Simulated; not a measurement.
**Band gap of AgBr (Bromargyrite) from density functionals to GW**

What gap does each level of theory give for AgBr (Bromargyrite), and in what time?

Program: an electronic-structure code. Level of theory: density functionals, hybrids and G0W0, plane waves, PAW. Results are calculated unless marked as measured.

This is a report of a sequence of runs, with most program output left out.

In doubt: one-shot GW on d or f shells is unsure (steps 8, 9, 10), so the values of those runs are not to be relied on; masses and optical values from hybrid runs of this build are listed as unsure (steps 9, 10), which bears on the screening that GW takes from such a start.

## (1) Starting point

It takes space group Fm-3m (No. 225, cubic). The conventional cell has a = 5.774 Å, b = 5.774 Å, c = 5.774 Å, α = 90.00°, β = 90.00°, γ = 90.00°. Nearest to Ag lie 6 Br at 2.89 Å. Br has 6 Ag at 2.89 Å nearest. Farther neighbours and most contacts between anions are not listed.

The cell and positions come from the Crystallography Open Database and are kept as given unless a step says otherwise.

The logs state that the PAW files were generated under PBE.

## (2) LDA on the 8×8×8 mesh

This step: DFT, LDA, plane waves, PAW; PAW set soft_1.

Contents of input.yaml:

```yaml
crystal:
  lattice:
    - [0.0, 2.88725, 2.88725]
    - [2.88725, 0.0, 2.88725]
    - [2.88725, 2.88725, 0.0]
  atoms:
    - { symbol: Ag, position: [0.0, 0.0, 0.0] }
    - { symbol: Br, position: [0.5, 0.5, 0.5] }
kpoints:
  mp_grid: { grid: [8, 8, 8] }
  band_path:
    path:
      - [0.0, 0.0, 0.0]
      - [0.5, 0.0, 0.5]
      - [0.625, 0.25, 0.625]
      - [0.375, 0.375, 0.75]
      - [0.5, 0.5, 0.5]
      - [0.5, 0.25, 0.75]
    npoints: 1
hamiltonian:
  xc: lda
  pseudopotentials: { kind: paw, paw: { folder: soft_1 }, xc_functional: pbe }
scf:
  occupations: { method: fixed }
  n_extra_bands: 4
output:
  eigenvalues: true
```

Run with:

```sh
$ dft run input.yaml --threads 3 --pin off --max-ram 92160MiB --backend cuda --events-out ev --progress --plain --runs-dir out --devices 1 --max-vram 13GiB
```

Run time: 10 s. Hardware: 1 × NVIDIA H100 80GB HBM3 (shared by 6 runs) with 3 threads of AMD EPYC 7R13 (Zen 3), shared host; peak memory 0.86 GiB.

This step gave:

- gap: 0.3816 eV
- valence top at: L
- conduction bottom at: Γ
- least direct gap: 2.249 eV

Over mesh and listed points the gap is 0.382 eV, from k = (0.500, 0.500, 0.500) to k = Γ. The least direct gap found is 2.249 eV, at k = Γ.

## (3) PBE on the 8×8×8 mesh

Levels along a band path and on the mesh show where this functional puts the band edges.

This step: DFT, PBE, plane waves, PAW; PAW set soft_1.

Contents of input.yaml:

```yaml
crystal:
  lattice:
    - [0.0, 2.88725, 2.88725]
    - [2.88725, 0.0, 2.88725]
    - [2.88725, 2.88725, 0.0]
  atoms:
    - { symbol: Ag, position: [0.0, 0.0, 0.0] }
    - { symbol: Br, position: [0.5, 0.5, 0.5] }
kpoints:
  mp_grid: { grid: [8, 8, 8] }
  band_path:
    path:
      - [[0.0, 0.0, 0.0], [0.5, 0.0, 0.5], [0.625, 0.25, 0.625]]
      - [[0.375, 0.375, 0.75], [0.0, 0.0, 0.0], [0.5, 0.5, 0.5], [0.5, 0.25, 0.75], [0.5, 0.0, 0.5]]
    npoints: 10
hamiltonian:
  xc: pbe
  pseudopotentials: { kind: paw, paw: { folder: soft_1 } }
scf:
  occupations: { method: fermi_dirac, width: 0.02 }
  n_extra_bands: 4
output:
  eigenvalues: true
  write_density: true
  write_potential: true
  elf: true
  volumetric_format: npy
```

It took 7.8 s on 1 × NVIDIA H100 80GB HBM3 (shared by 6 runs) with 3 threads; peak memory 0.9 GiB.

This step gave:

```
filled bands         : 13
gap                  : 0.6758 eV
valence top at       : L
conduction bottom at : Γ
least direct gap     : 2.546 eV
```

Over mesh and path the gap is 0.676 eV, from k = (0.500, 0.500, 0.500) to k = Γ. The least direct gap found is 2.546 eV, at k = Γ. PBE against LDA: 0.676 − 0.382 = +0.294 eV, with the same mesh, files and cutoff, and both edges at the same k points.

## (4) PBE+SOC on the 8×8×8 mesh

This run has two-component orbitals with spin-orbit coupling.

This step: DFT, PBE with spin-orbit coupling, plane waves, PAW; PAW set soft_1.

Contents of input.yaml:

```yaml
crystal:
  lattice:
    - [0.0, 2.88725, 2.88725]
    - [2.88725, 0.0, 2.88725]
    - [2.88725, 2.88725, 0.0]
  atoms:
    - { symbol: Ag, position: [0.0, 0.0, 0.0] }
    - { symbol: Br, position: [0.5, 0.5, 0.5] }
kpoints:
  mp_grid: { grid: [8, 8, 8] }
  band_path:
    path:
      - [0.0, 0.0, 0.0]
      - [0.5, 0.0, 0.5]
      - [0.625, 0.25, 0.625]
      - [0.375, 0.375, 0.75]
      - [0.5, 0.5, 0.5]
      - [0.5, 0.25, 0.75]
    npoints: 1
hamiltonian:
  xc: pbe
  pseudopotentials: { kind: paw_fr, paw: { folder: soft_1 } }
scf:
  occupations: { method: fermi_dirac, width: 0.02 }
  n_extra_bands: 8
magnetization:
  noncollinear: true
  spin_orbit: true
output:
  eigenvalues: true
```

Elapsed: 5.8 s, on 1 × NVIDIA H100 80GB HBM3 (shared by 6 runs) with 3 threads; peak memory 0.96 GiB; 8.4 s of CPU time.

Numbers from this step:

```
gap                  : 0.5905 eV
valence top at       : L
conduction bottom at : Γ
least direct gap     : 2.368 eV
```

Over mesh and listed points the gap is 0.591 eV, from k = (0.500, 0.500, 0.500) to k = Γ. The least direct gap found is 2.368 eV, at k = Γ. PBE+SOC against PBE: 0.591 − 0.676 = −0.085 eV, with the same mesh, set of files (read in its fully relativistic form for the spin-orbit run) and cutoff, and both edges at the same k points. The spin-orbit run sees mesh and listed points alone, so its gap is an upper bound: the coupling can move an edge off these points, and the change over the zone, its sign included where it is small, is not known.

## (5) HSE06 on the 4×4×4 mesh

HSE06 mixes in a quarter of exact exchange at short range.

This step: DFT, HSE06, plane waves, PAW; PAW set soft_1.

input.yaml, the sections that differ from step 4:

```yaml
kpoints:
  mp_grid: { grid: [4, 4, 4] }
  band_path:
    path:
      - [0.0, 0.0, 0.0]
      - [0.5, 0.0, 0.5]
      - [0.625, 0.25, 0.625]
      - [0.375, 0.375, 0.75]
      - [0.5, 0.5, 0.5]
      - [0.5, 0.25, 0.75]
    npoints: 1
hamiltonian:
  xc: hse06
  pseudopotentials: { kind: paw, paw: { folder: soft_1 } }
scf:
  occupations: { method: fixed }
  n_extra_bands: 4
# crystal, output: as in step 4
# magnetization: removed
```

Wall time 7.7 s (1 × NVIDIA H100 80GB HBM3 (shared by 6 runs) with 3 threads); peak memory 1 GiB; 12 s of CPU time.

This step gave:

| Property | Result |
| --- | --- |
| gap | 2.030 eV |
| valence top at | L |
| conduction bottom at | Γ |
| least direct gap | 3.793 eV |
| exact-exchange fraction | 0.25 |

Over mesh and listed points the gap is 2.030 eV, from k = (0.500, 0.500, 0.500) to k = Γ. The least direct gap found is 3.793 eV, at k = Γ. HSE06 against PBE: 2.030 − 0.676 = +1.354 eV. The runs also differ in mesh (8×8×8 and 4×4×4), so how much of this comes from the functional alone is not known.

## (6) PBE0 on the 4×4×4 mesh

PBE0 mixes in a quarter of exact exchange at all distances.

This step: DFT, PBE0, plane waves, PAW; PAW set soft_1.

Edit input.yaml of step 5 so:

```diff
@@ -20,3 +20,3 @@
 hamiltonian:
-  xc: hse06
+  xc: pbe0
   pseudopotentials: { kind: paw, paw: { folder: soft_1 } }
```

It took 15 s on 1 × NVIDIA H100 80GB HBM3 (shared by 6 runs) with 3 threads; peak memory 1 GiB.

Numbers from this step:

- gap: 2.711 eV
- valence top at: L
- conduction bottom at: Γ
- least direct gap: 4.480 eV
- exact-exchange fraction: 0.25

Over mesh and listed points the gap is 2.711 eV, from k = (0.500, 0.500, 0.500) to k = Γ. The least direct gap found is 4.480 eV, at k = Γ. PBE0 against HSE06: 2.711 − 2.030 = +0.681 eV, with the same mesh, files and cutoff, and both edges at the same k points.

## (7) DDH-PBE0 on the 4×4×4 mesh

The input asks for a share of exact exchange of one over the crystal's ε∞, which the program works out first.

This step: DFT, dielectric-dependent PBE0 (fraction 1/eps_inf of PBE), plane waves, PAW; PAW set soft_1.

Edit input.yaml of step 6 so:

```diff
@@ -8,2 +8,3 @@
     - { symbol: Br, position: [0.5, 0.5, 0.5] }
+  host: atoms
 kpoints:
@@ -20,3 +21,6 @@
 hamiltonian:
-  xc: pbe0
+  xc:
+    exchange: pbe
+    correlation: pbe
+    exx: { coeff: inverse_dielectric }
   pseudopotentials: { kind: paw, paw: { folder: soft_1 } }
```

Run time: 16 s. Hardware: 1 × NVIDIA H100 80GB HBM3 (shared by 6 runs) with 3 threads; peak memory 1.1 GiB.

Numbers from this step:

* gap: 2.000 eV
* valence top at: L
* conduction bottom at: Γ
* least direct gap: 3.801 eV
* exact-exchange fraction: 0.1650

Over mesh and listed points the gap is 2.000 eV, from k = (0.500, 0.500, 0.500) to k = Γ. The least direct gap found is 3.801 eV, at k = Γ. DDH-PBE0 against PBE0: 2.000 − 2.711 = −0.711 eV, with the same mesh, files and cutoff, and both edges at the same k points.

## (8) G0W0@PBE, 4×4×4 mesh, 309 empty bands, screening to 200 eV, PAW set soft_1 files

G0W0 replaces the xc potential by a self-energy built once from the orbitals of the start. Levels are corrected in the window of bands that the input names, at points of the mesh.

This step: G0W0 on PBE, plane waves, PAW; PAW set soft_1.

Contents of input.yaml:

```yaml
crystal:
  lattice:
    - [0.0, 2.88725, 2.88725]
    - [2.88725, 0.0, 2.88725]
    - [2.88725, 2.88725, 0.0]
  atoms:
    - { symbol: Ag, position: [0.0, 0.0, 0.0] }
    - { symbol: Br, position: [0.5, 0.5, 0.5] }
kpoints:
  mp_grid: { grid: [4, 4, 4] }
hamiltonian:
  xc: pbe
  pseudopotentials: { kind: paw, paw: { folder: soft_1 } }
scf:
  occupations: { method: fixed }
gw:
  n_empty_bands: 309
  ecut_chi: 200.0
  qp_bands: [v2, c2]
  qp_kpoints: band_edges
  screening: { model: contour_deformation }
```

Elapsed: 9.2 s, on 1 × NVIDIA H100 80GB HBM3 (shared by 6 runs) with 3 threads; peak memory 1.2 GiB.

Numbers from this step:

- bands summed: 322
- RPA ε∞ on this mesh (eigenvalues): 6.659, 6.659, 6.659
- plane waves in the screening matrix: 331
- G0W0 gap over the corrected points: 1.726 eV
- k of the valence top: 0, 0, -0.5
- k of the conduction bottom: 0, 0, 0
- starting gap on the mesh: 0.6701 eV
- Z at the valence top: 0.7593
- Z at the conduction bottom: 0.8021
- least direct G0W0 gap over the corrected points: 3.671 eV

Over 6 of 8 irreducible mesh points the G0W0 gap is 1.726 eV, from k = (0.000, 0.000, -0.500) to k = Γ. The PBE gap of this run on the mesh is 0.670 eV. The two states that bound the G0W0 gap lie that far apart at the start, so the correction of the gap is 1.726 − 0.670 = +1.056 eV.

## (9) G0W0@HSE06, 4×4×4 mesh, 143 empty bands, screening to 120 eV, PAW set soft_1 files

This step: G0W0 on HSE06, plane waves, PAW; PAW set soft_1.

Edit input.yaml of step 8 so:

```diff
@@ -11,3 +11,3 @@
 hamiltonian:
-  xc: pbe
+  xc: hse06
   pseudopotentials: { kind: paw, paw: { folder: soft_1 } }
@@ -16,4 +16,4 @@
 gw:
-  n_empty_bands: 309
-  ecut_chi: 200.0
+  n_empty_bands: 143
+  ecut_chi: 120
   qp_bands: [v2, c2]
```

Wall time 20 s (1 × NVIDIA H100 80GB HBM3 (shared by 6 runs) with 3 threads); peak memory 1.2 GiB.

This step gave:

```yaml
bands_summed: 156
rpa_eps_infinity_on_this_mesh_eigenvalues: 4.637, 4.637, 4.637
plane_waves_in_the_screening_matrix: 137
g0w0_gap_over_the_corrected_points: 2.370 eV
k_of_the_valence_top: 0, 0, -0.5
k_of_the_conduction_bottom: 0, 0, 0
starting_gap_on_the_mesh: 2.030 eV
z_at_the_valence_top: 0.7982
z_at_the_conduction_bottom: 0.8336
least_direct_g0w0_gap_over_the_corrected_points: 4.333 eV
```

Over 6 of 8 irreducible mesh points the G0W0 gap is 2.370 eV, from k = (0.000, 0.000, -0.500) to k = Γ. The HSE06 gap of this run on the mesh is 2.030 eV. The two states that bound the G0W0 gap lie that far apart at the start, so the correction of the gap is 2.370 − 2.030 = +0.340 eV. G0W0@HSE06 against G0W0@PBE with 156 bands (a further run, in the table below): 2.370 − 1.661 = +0.709 eV, with the same mesh, files and cutoffs, and both edges at the same k points.

## (10) G0W0@PBE0, 4×4×4 mesh, 143 empty bands, screening to 120 eV, PAW set soft_1 files

This step: G0W0 on PBE0, plane waves, PAW; PAW set soft_1.

Edit input.yaml of step 9 so:

```diff
@@ -11,3 +11,3 @@
 hamiltonian:
-  xc: hse06
+  xc: pbe0
   pseudopotentials: { kind: paw, paw: { folder: soft_1 } }
```

The job ended after 26 s (1 × NVIDIA H100 80GB HBM3 (shared by 6 runs) with 3 threads; peak memory 1.1 GiB; 27 s of CPU time).

Numbers from this step:

```
bands summed                                    : 156
RPA ε∞ on this mesh (eigenvalues)               : 4.266, 4.266, 4.266
plane waves in the screening matrix             : 137
G0W0 gap over the corrected points              : 2.588 eV
k of the valence top                            : 0, 0, -0.5
k of the conduction bottom                      : 0, 0, 0
starting gap on the mesh                        : 2.711 eV
Z at the valence top                            : 0.8106
Z at the conduction bottom                      : 0.8442
least direct G0W0 gap over the corrected points : 4.554 eV
```

Over 6 of 8 irreducible mesh points the G0W0 gap is 2.588 eV, from k = (0.000, 0.000, -0.500) to k = Γ. The PBE0 gap of this run on the mesh is 2.711 eV. The two states that bound the G0W0 gap lie that far apart at the start, so the correction of the gap is 2.588 − 2.711 = −0.123 eV. G0W0@PBE0 against G0W0@HSE06 with 156 bands: 2.588 − 2.370 = +0.218 eV, with the same mesh, files and cutoffs, and both edges at the same k points.

## (11) All levels together

Each gap is the least one over the points named; times are wall times on shared hosts, not benchmarks. A G0W0 time includes the run's own self-consistent start. Runs with listed points see these and the mesh alone, so an edge that moves elsewhere is missed. Rows marked * are further runs, not shown as steps, whose inputs differ from the G0W0 step on the same start in the columns given; solver thresholds can differ too. Symmetry makes (0.500, 0.500, 0.500) and (0.000, 0.000, -0.500) one point.

```
     level   mesh       files, cutoff  bands summed, screening                          points  gap (eV)             valence top  conduction bottom  least direct gap (eV)   time
       LDA  8×8×8  soft_1 PAW, 420 eV                        -          mesh and listed points     0.382   (0.500, 0.500, 0.500)                  Γ                  2.249   10 s
       PBE  8×8×8  soft_1 PAW, 420 eV                        -                   mesh and path     0.676   (0.500, 0.500, 0.500)                  Γ                  2.546  7.8 s
   PBE+SOC  8×8×8  soft_1 PAW, 420 eV                        -          mesh and listed points     0.591   (0.500, 0.500, 0.500)                  Γ                  2.368  5.8 s
     HSE06  4×4×4  soft_1 PAW, 420 eV                        -          mesh and listed points     2.030   (0.500, 0.500, 0.500)                  Γ                  3.793  7.7 s
      PBE0  4×4×4  soft_1 PAW, 420 eV                        -          mesh and listed points     2.711   (0.500, 0.500, 0.500)                  Γ                  4.480   15 s
  DDH-PBE0  4×4×4  soft_1 PAW, 420 eV                        -          mesh and listed points     2.000   (0.500, 0.500, 0.500)                  Γ                  3.801   16 s
 G0W0@PBE*  4×4×4  soft_1 PAW, 420 eV                63, 60 eV  6 of 8 irreducible mesh points     1.544  (0.000, 0.000, -0.500)                  Γ                  3.472  5.8 s
 G0W0@PBE*  4×4×4  soft_1 PAW, 420 eV              156, 120 eV  6 of 8 irreducible mesh points     1.661  (0.000, 0.000, -0.500)                  Γ                  3.590  6.7 s
  G0W0@PBE  4×4×4  soft_1 PAW, 420 eV              322, 200 eV  6 of 8 irreducible mesh points     1.726  (0.000, 0.000, -0.500)                  Γ                  3.671  9.2 s
G0W0@HSE06  4×4×4  soft_1 PAW, 420 eV              156, 120 eV  6 of 8 irreducible mesh points     2.370  (0.000, 0.000, -0.500)                  Γ                  4.333   20 s
 G0W0@PBE0  4×4×4  soft_1 PAW, 420 eV              156, 120 eV  6 of 8 irreducible mesh points     2.588  (0.000, 0.000, -0.500)                  Γ                  4.554   26 s
```

## (12) Summary of results

| Property | Result |
| --- | --- |
| LDA, over mesh and listed points | 0.382 eV |
| PBE, over mesh and path | 0.676 eV |
| PBE+SOC, over mesh and listed points | 0.591 eV |
| HSE06, over mesh and listed points | 2.030 eV |
| PBE0, over mesh and listed points | 2.711 eV |
| DDH-PBE0, over mesh and listed points | 2.000 eV |
| G0W0@PBE (322 bands, 4×4×4), over 6 of 8 irreducible mesh points | 1.726 eV |
| G0W0@HSE06, over 6 of 8 irreducible mesh points | 2.370 eV |
| G0W0@PBE0, over 6 of 8 irreducible mesh points | 2.588 eV |
| known limits | finite bands, screening cutoff and k mesh; no spin-orbit coupling in G0W0; d shells not analysed |

**Reading.** The rows run from 0.382 eV (LDA) to 2.711 eV (PBE0). They differ in mesh, bands and screening cutoff of G0W0 and the points over which the gap was sought as well as in level, so only pairs that share these are like for like. PBE against LDA: 0.676 − 0.382 = +0.294 eV, with the same mesh, files and cutoff, and both edges at the same k points. PBE+SOC against PBE: 0.591 − 0.676 = −0.085 eV, with the same mesh, set of files (read in its fully relativistic form for the spin-orbit run) and cutoff, and both edges at the same k points. The spin-orbit run sees mesh and listed points alone, so its gap is an upper bound: the coupling can move an edge off these points, and the change over the zone, its sign included where it is small, is not known. PBE0 against HSE06: 2.711 − 2.030 = +0.681 eV, with the same mesh, files and cutoff, and both edges at the same k points. DDH-PBE0 against PBE0: 2.000 − 2.711 = −0.711 eV, with the same mesh, files and cutoff, and both edges at the same k points. G0W0@HSE06 against G0W0@PBE with 156 bands: 2.370 − 1.661 = +0.709 eV, with the same mesh, files and cutoffs, and both edges at the same k points. G0W0@PBE0 against G0W0@HSE06 with 156 bands: 2.588 − 2.370 = +0.218 eV, with the same mesh, files and cutoffs, and both edges at the same k points. The dielectric-dependent hybrid took 0.165 of exact exchange, against 0.25 in PBE0. G0W0@PBE (322 bands, 4×4×4) moves the gap of its own start on the mesh by 1.726 − 0.670 = +1.056 eV, between the same two levels. Both edges that PBE shows over mesh and path lie at k points where levels were corrected. Levels at other points were not corrected, so a lower G0W0 gap elsewhere in the zone is not ruled out. G0W0@HSE06 moves the gap of its own start on the mesh by 2.370 − 2.030 = +0.340 eV, between the same two levels. Both edges that HSE06 shows over mesh and listed points lie at k points where levels were corrected. Levels at other points were not corrected, so a lower G0W0 gap elsewhere in the zone is not ruled out. G0W0@PBE0 moves the gap of its own start on the mesh by 2.588 − 2.711 = −0.123 eV, between the same two levels. Both edges that PBE0 shows over mesh and listed points lie at k points where levels were corrected. Levels at other points were not corrected, so a lower G0W0 gap elsewhere in the zone is not ruled out. What spin-orbit coupling does to the G0W0 levels was not computed, so no sum with the G0W0 gap is formed. For G0W0@PBE: from 63 bands and 60 eV to 322 bands and 200 eV the gap moves by 1.726 − 1.544 = +0.182 eV (rung by rung 1.544, 1.661, 1.726 eV); bands and screening cutoff rise together, so their parts are not told apart. A line in one over the bands through the two highest rungs gives 1.726 + (1.726 − 1.661) × 156 / (322 − 156) = 1.787 eV, and through the pair below 1.661 + (1.661 − 1.544) × 63 / (156 − 63) = 1.740 eV. The two differ by 0.047 eV, not under the 0.030 eV asked, so the law does not hold well over these rungs and the limit is not known. The other G0W0 rows are shown at one basis each (156 bands), so their distance from the limit is not known here. The G0W0 runs are scalar-relativistic. One-shot GW is known to converge slowly in bands for compounds with shallow d shells. The cell holds Ag; the filling of the d shell and its place against the gap were not analysed here. No pair of G0W0 runs that differ in the mesh alone is shown (4×4×4 is a supercell whose nearest images lie 16 Å apart), so the error from the mesh is not known here. G0W0@PBE runs of this series with other atomic data on the same mesh, not shown as steps, give 1.687 eV (hard PAW, 680 eV, 161 bands, screening to 120 eV; the table's row with the same empty bands and screening cutoff has 1.661 eV); where bands and cutoffs differ too, the part of the files is not isolated.

[Paths, hosts, dates, memory and timing lines, banners, echoed tables and standing remarks are left out of the program output.]

[Logs are printed without paths, hosts, clocks, repeated set-up lines and the standing remarks that a program may print on its own settings, such as how far it seeks lower states.]

[Runs of the session that timed out or met a known fault of the program may be left out.]

[Cells called generated may have been cut or substituted from an entry of the Crystallography Open Database or the Materials Project.]

[Hosts, paths, dates, database ids (printed as entryN), source tags and the programs' standing remarks are cut or masked in the printed files.]

[Where an RPA ε∞ is given, it is that of the G0W0 mesh and is not shown converged in it. Names of k-points follow the symmetry that the program found, which can be lower than the space group named. Band edges on a path are those of the sampled points; other points can move an edge, and change direct to indirect where valleys lie close.]

[Hybrid gaps are those of their k-mesh and are not shown converged in it.]
